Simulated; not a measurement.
## Collinear magnetic orders of GdPd3

Wanted: the moments of GdPd3 and the energy of each order that was tried.

Method: PBEsol with U = 6 eV on Gd f; plane-wave spin-polarised DFT, collinear, default PAW files, self-consistent single point.

This is a report of a sequence of runs, with most program output left out.

The database entry behind the starting cell differs from later determinations by our own check (about 0.3 % short), so it need not match the best structure at ambient conditions.

In doubt: couplings from runs with rigid moments are approximate, which bears on exchange couplings and what follows from them.

### 1. The starting structure

Symmetry: Pm-3m, No. 221, cubic system. Conventional cell: a = 4.080 Å, b = 4.080 Å, c = 4.080 Å, α = 90.00°, β = 90.00°, γ = 90.00°. Nearest to Gd lie 12 Pd at 2.88 Å. Nearest to Pd lie 4 Gd at 2.88 Å and 8 Pd at 2.88 Å. Farther neighbours are not listed.

### 2. Start 1: ferro +

The first start has every moment pointing the same way.

input.yaml

```yaml
crystal:
  lattice:
    - [4.08, 0.0, 0.0]
    - [0.0, 4.08, 0.0]
    - [0.0, 0.0, 4.08]
  atoms:
    - { symbol: Gd, position: [0.0, 0.0, 0.0], spin: 7.0 }
    - { symbol: Pd, position: [0.0, 0.5, 0.5] }
    - { symbol: Pd, position: [0.5, 0.0, 0.5] }
    - { symbol: Pd, position: [0.5, 0.5, 0.0] }
magnetization:
  spin_polarized: true
kpoints:
  mp_grid: { grid: [10, 10, 10] }
hamiltonian:
  xc: pbesol
  hubbard:
    sites: [{ species: Gd, l: f, u_eff: 6.0 }]
    projectors: ortho-atomic
scf:
  occupations: { method: fermi_dirac, width: 0.1 }
  lower_state_search: "off"
checkpoint:
  write: ground.run
  compress: false
  write_wavefunctions: false
  write_every: 100000
```

The run is started by

```
dft run input.yaml --threads 4 --pin off --max-ram 8192MiB --backend cpu --events-out ev --progress --plain --runs-dir out
```

It took 12 s on 4 threads of Arm Neoverse V1, shared host; peak memory 0.6 GiB.

Site moment by atom:

```tsv
atom	site moment (μB)
Gd1	7.03
Pd2	-0.02
Pd3	-0.02
Pd4	-0.02
```

The run ends ferromagnetic, with moments up to 7.03 μB.

### 3. Run 2 (antiferro q=(1/2,1/2,1/2) +−)

Wavevectors q are in fractions of the reciprocal vectors of the first cell as typed.

Opposed moments come next; the k mesh has the same density, so that energies compare.

The cell is doubled to 8 atoms to hold this order.

input.yaml, the sections that differ from step 2:

```yaml
crystal:
  lattice:
    - [8.16, 0.0, 0.0]
    - [4.08, 4.08, 0.0]
    - [4.08, 0.0, 4.08]
  atoms:
    - { symbol: Gd, position: [0.0, 0.0, 0.0], spin: 7.0 }
    - { symbol: Gd, position: [0.5, 0.0, 0.0], spin: -7.0 }
    - { symbol: Pd, position: [0.5, 0.5, 0.5] }
    - { symbol: Pd, position: [0.0, 0.5, 0.5] }
    - { symbol: Pd, position: [0.0, 0.0, 0.5] }
    - { symbol: Pd, position: [0.5, 0.0, 0.5] }
    - { symbol: Pd, position: [0.0, 0.5, 0.0] }
    - { symbol: Pd, position: [0.5, 0.5, 0.0] }
kpoints:
  mp_grid: { grid: [5, 10, 10] }
# magnetization, hamiltonian, scf, checkpoint: as in step 2
```

Run time: 12 s. Hardware: 4 threads; peak memory 1 GiB.

Site moment by atom:

```tsv
atom	site moment (μB)
Gd1	7.03
Gd2	-7.03
Pd3	0.00
Pd4	0.00
Pd5	0.00
Pd6	0.00
Pd7	0.00
Pd8	0.00
```

The run ends antiferromagnetic, with moments up to 7.03 μB, 0.244 meV an atom below the first run in free energy.

### 4. Start 3: antiferro q=(0,0,1/2) +−

A self-consistent run from these starting moments shows which magnetic state they lead to.

This order needs a doubled cell of 8 atoms.

This run holds the same structure in another cell (a 8.160 → 4.080 Å, b 5.770 → 4.080 Å, c 5.770 → 8.160 Å, α 60.0 → 90.0°, β 45.0 → 90.0°, γ 45.0 → 90.0°).

input.yaml, the sections that differ from step 3:

```yaml
crystal:
  lattice:
    - [4.08, 0.0, 0.0]
    - [0.0, 4.08, 0.0]
    - [0.0, 0.0, 8.16]
  atoms:
    - { symbol: Gd, position: [0.0, 0.0, 0.0], spin: 7.0 }
    - { symbol: Gd, position: [0.0, 0.0, 0.5], spin: -7.0 }
    - { symbol: Pd, position: [0.0, 0.5, 0.25] }
    - { symbol: Pd, position: [0.0, 0.5, 0.75] }
    - { symbol: Pd, position: [0.5, 0.0, 0.25] }
    - { symbol: Pd, position: [0.5, 0.0, 0.75] }
    - { symbol: Pd, position: [0.5, 0.5, 0.0] }
    - { symbol: Pd, position: [0.5, 0.5, 0.5] }
kpoints:
  mp_grid: { grid: [10, 10, 5] }
# magnetization, hamiltonian, scf, checkpoint: as in step 3
```

It took 27 s on 4 threads; peak memory 1.4 GiB; 1.7 min of CPU time.

Site moment by atom:

```tsv
atom	site moment (μB)
Gd1	7.02
Gd2	-7.02
Pd3	0.00
Pd4	0.00
Pd5	0.00
Pd6	0.00
Pd7	-0.01
Pd8	0.01
```

The run ends antiferromagnetic, with moments up to 7.02 μB, 0.431 meV an atom above the first run in free energy.

### 5. Order 4, typed as antiferro q=(0,1/2,1/2) +−

The density is converged from the given moments; the state reached depends on that start.

This order needs a doubled cell of 8 atoms.

This run holds the same structure in another cell (b 4.080 → 8.160 Å, c 8.160 → 5.770 Å, α 90.0 → 45.0°).

input.yaml, the sections that differ from step 4:

```yaml
crystal:
  lattice:
    - [4.08, 0.0, 0.0]
    - [0.0, 8.16, 0.0]
    - [0.0, 4.08, 4.08]
  atoms:
    - { symbol: Gd, position: [0.0, 0.0, 0.0], spin: 7.0 }
    - { symbol: Gd, position: [0.0, 0.5, 0.0], spin: -7.0 }
    - { symbol: Pd, position: [0.0, 0.0, 0.5] }
    - { symbol: Pd, position: [0.0, 0.5, 0.5] }
    - { symbol: Pd, position: [0.5, 0.75, 0.5] }
    - { symbol: Pd, position: [0.5, 0.25, 0.5] }
    - { symbol: Pd, position: [0.5, 0.25, 0.0] }
    - { symbol: Pd, position: [0.5, 0.75, 0.0] }
kpoints:
  mp_grid: { grid: [10, 5, 10] }
# magnetization, hamiltonian, scf, checkpoint: as in step 4
```

Wall time 34 s (4 threads); peak memory 1.6 GiB.

The run ends antiferromagnetic, with moments up to 7.02 μB, 0.159 meV an atom above the first run in free energy.

### 6. Energies of the orders

Lowest of the starts tried; no proof of the ground state. Ranking, by row:

```tsv
typed order	final state	order kept	energy over the lowest (meV an atom)	energy (meV a magnetic atom)	largest moment (μB)	net moment (μB a cell)	atoms
antiferro q=(1/2,1/2,1/2) +-	antiferromagnetic	yes	0	0	7.026	0	8
ferro +	ferromagnetic	yes	0.244	0.976	7.027	7.098	4
antiferro q=(0,1/2,1/2) +-	antiferromagnetic	yes	0.403	1.614	7.024	0	8
antiferro q=(0,0,1/2) +-	antiferromagnetic	yes	0.675	2.7	7.022	0	8
```

### 7. Do the couplings give these energies?

Couplings from a run on the lowest state (rigid moments), the nearest shells, then any above a tenth of the largest J:

```tsv
pair	distance (Å)	mean J (meV)	range within the shell (meV)
Gd–Gd	4.08	-0.201	0
Gd–Gd	5.77	0.0545	0
Gd–Gd	7.07	0.0303	0
Gd–Gd	8.16	0.0205	0
Gd–Gd	9.12	0.00749	0
```

With E = −Σ J e·e over ordered pairs, summed pair by pair out to 9.99 Å, the orders cost (meV a magnetic atom):

```tsv
typed order	self-consistent	from the couplings
antiferro q=(1/2,1/2,1/2) +-	0.0	0.0
ferro +	1.0	1.6
antiferro q=(0,1/2,1/2) +-	1.6	1.2
antiferro q=(0,0,1/2) +-	2.7	2.4
```

### 8. Outcome

| Item | Value |
| --- | --- |
| lowest state found | antiferromagnetic (typed antiferro q=(1/2,1/2,1/2) +−) |
| largest site moment in that state | 7.03 μB |
| net moment a cell in that state | 0 μB |
| next state | ferromagnetic, 0.976 meV a magnetic atom higher |

In words: Of the runs that finished, the antiferromagnetic state from the start «antiferro q=(1/2,1/2,1/2) +−» lies lowest, with moments up to 7.03 μB, 0.98 meV a magnetic atom below the next, a ferromagnetic state. The two lowest states lie so close that the mesh, the functional or spin–orbit coupling could swap them. The moments on Gd change by no more than 1 % between the orders, so they keep their size. The couplings rank the orders otherwise than the self-consistent runs; why was not tested. These are free energies at a smearing of 0.1 eV; extrapolated to zero width the step to the next state is 0.385 meV a magnetic atom.

What this leaves open: Only free energies at a smearing of 0.1 eV are compared; with states at the Fermi level the differences shift at zero width. Only 4 distinct end states were reached, which is no proof of the ground state: further patterns and wavevectors are not in the ranking. The cell is a database entry; whether it is the phase that this substance takes at low temperature was not checked, so the results belong to this structure alone. The program's own search for lower states was off in the run that this rests on. The 4f shell is half filled, so it carries no orbital moment to first order.

[Logs and program files are shortened in this print: banners, set-up blocks, solver, clock and traceback lines can be left out without a mark of their own.]

[Logs are printed without paths, hosts, clocks, repeated set-up lines and the standing remarks that a program may print on its own settings, such as how far it seeks lower states.]

[Hosts, paths, dates, database ids (printed as entryN), source tags and the programs' standing remarks are cut or masked in the printed files.]

[Where a cell is said to come from a database of computed structures, the database is the Materials Project.]
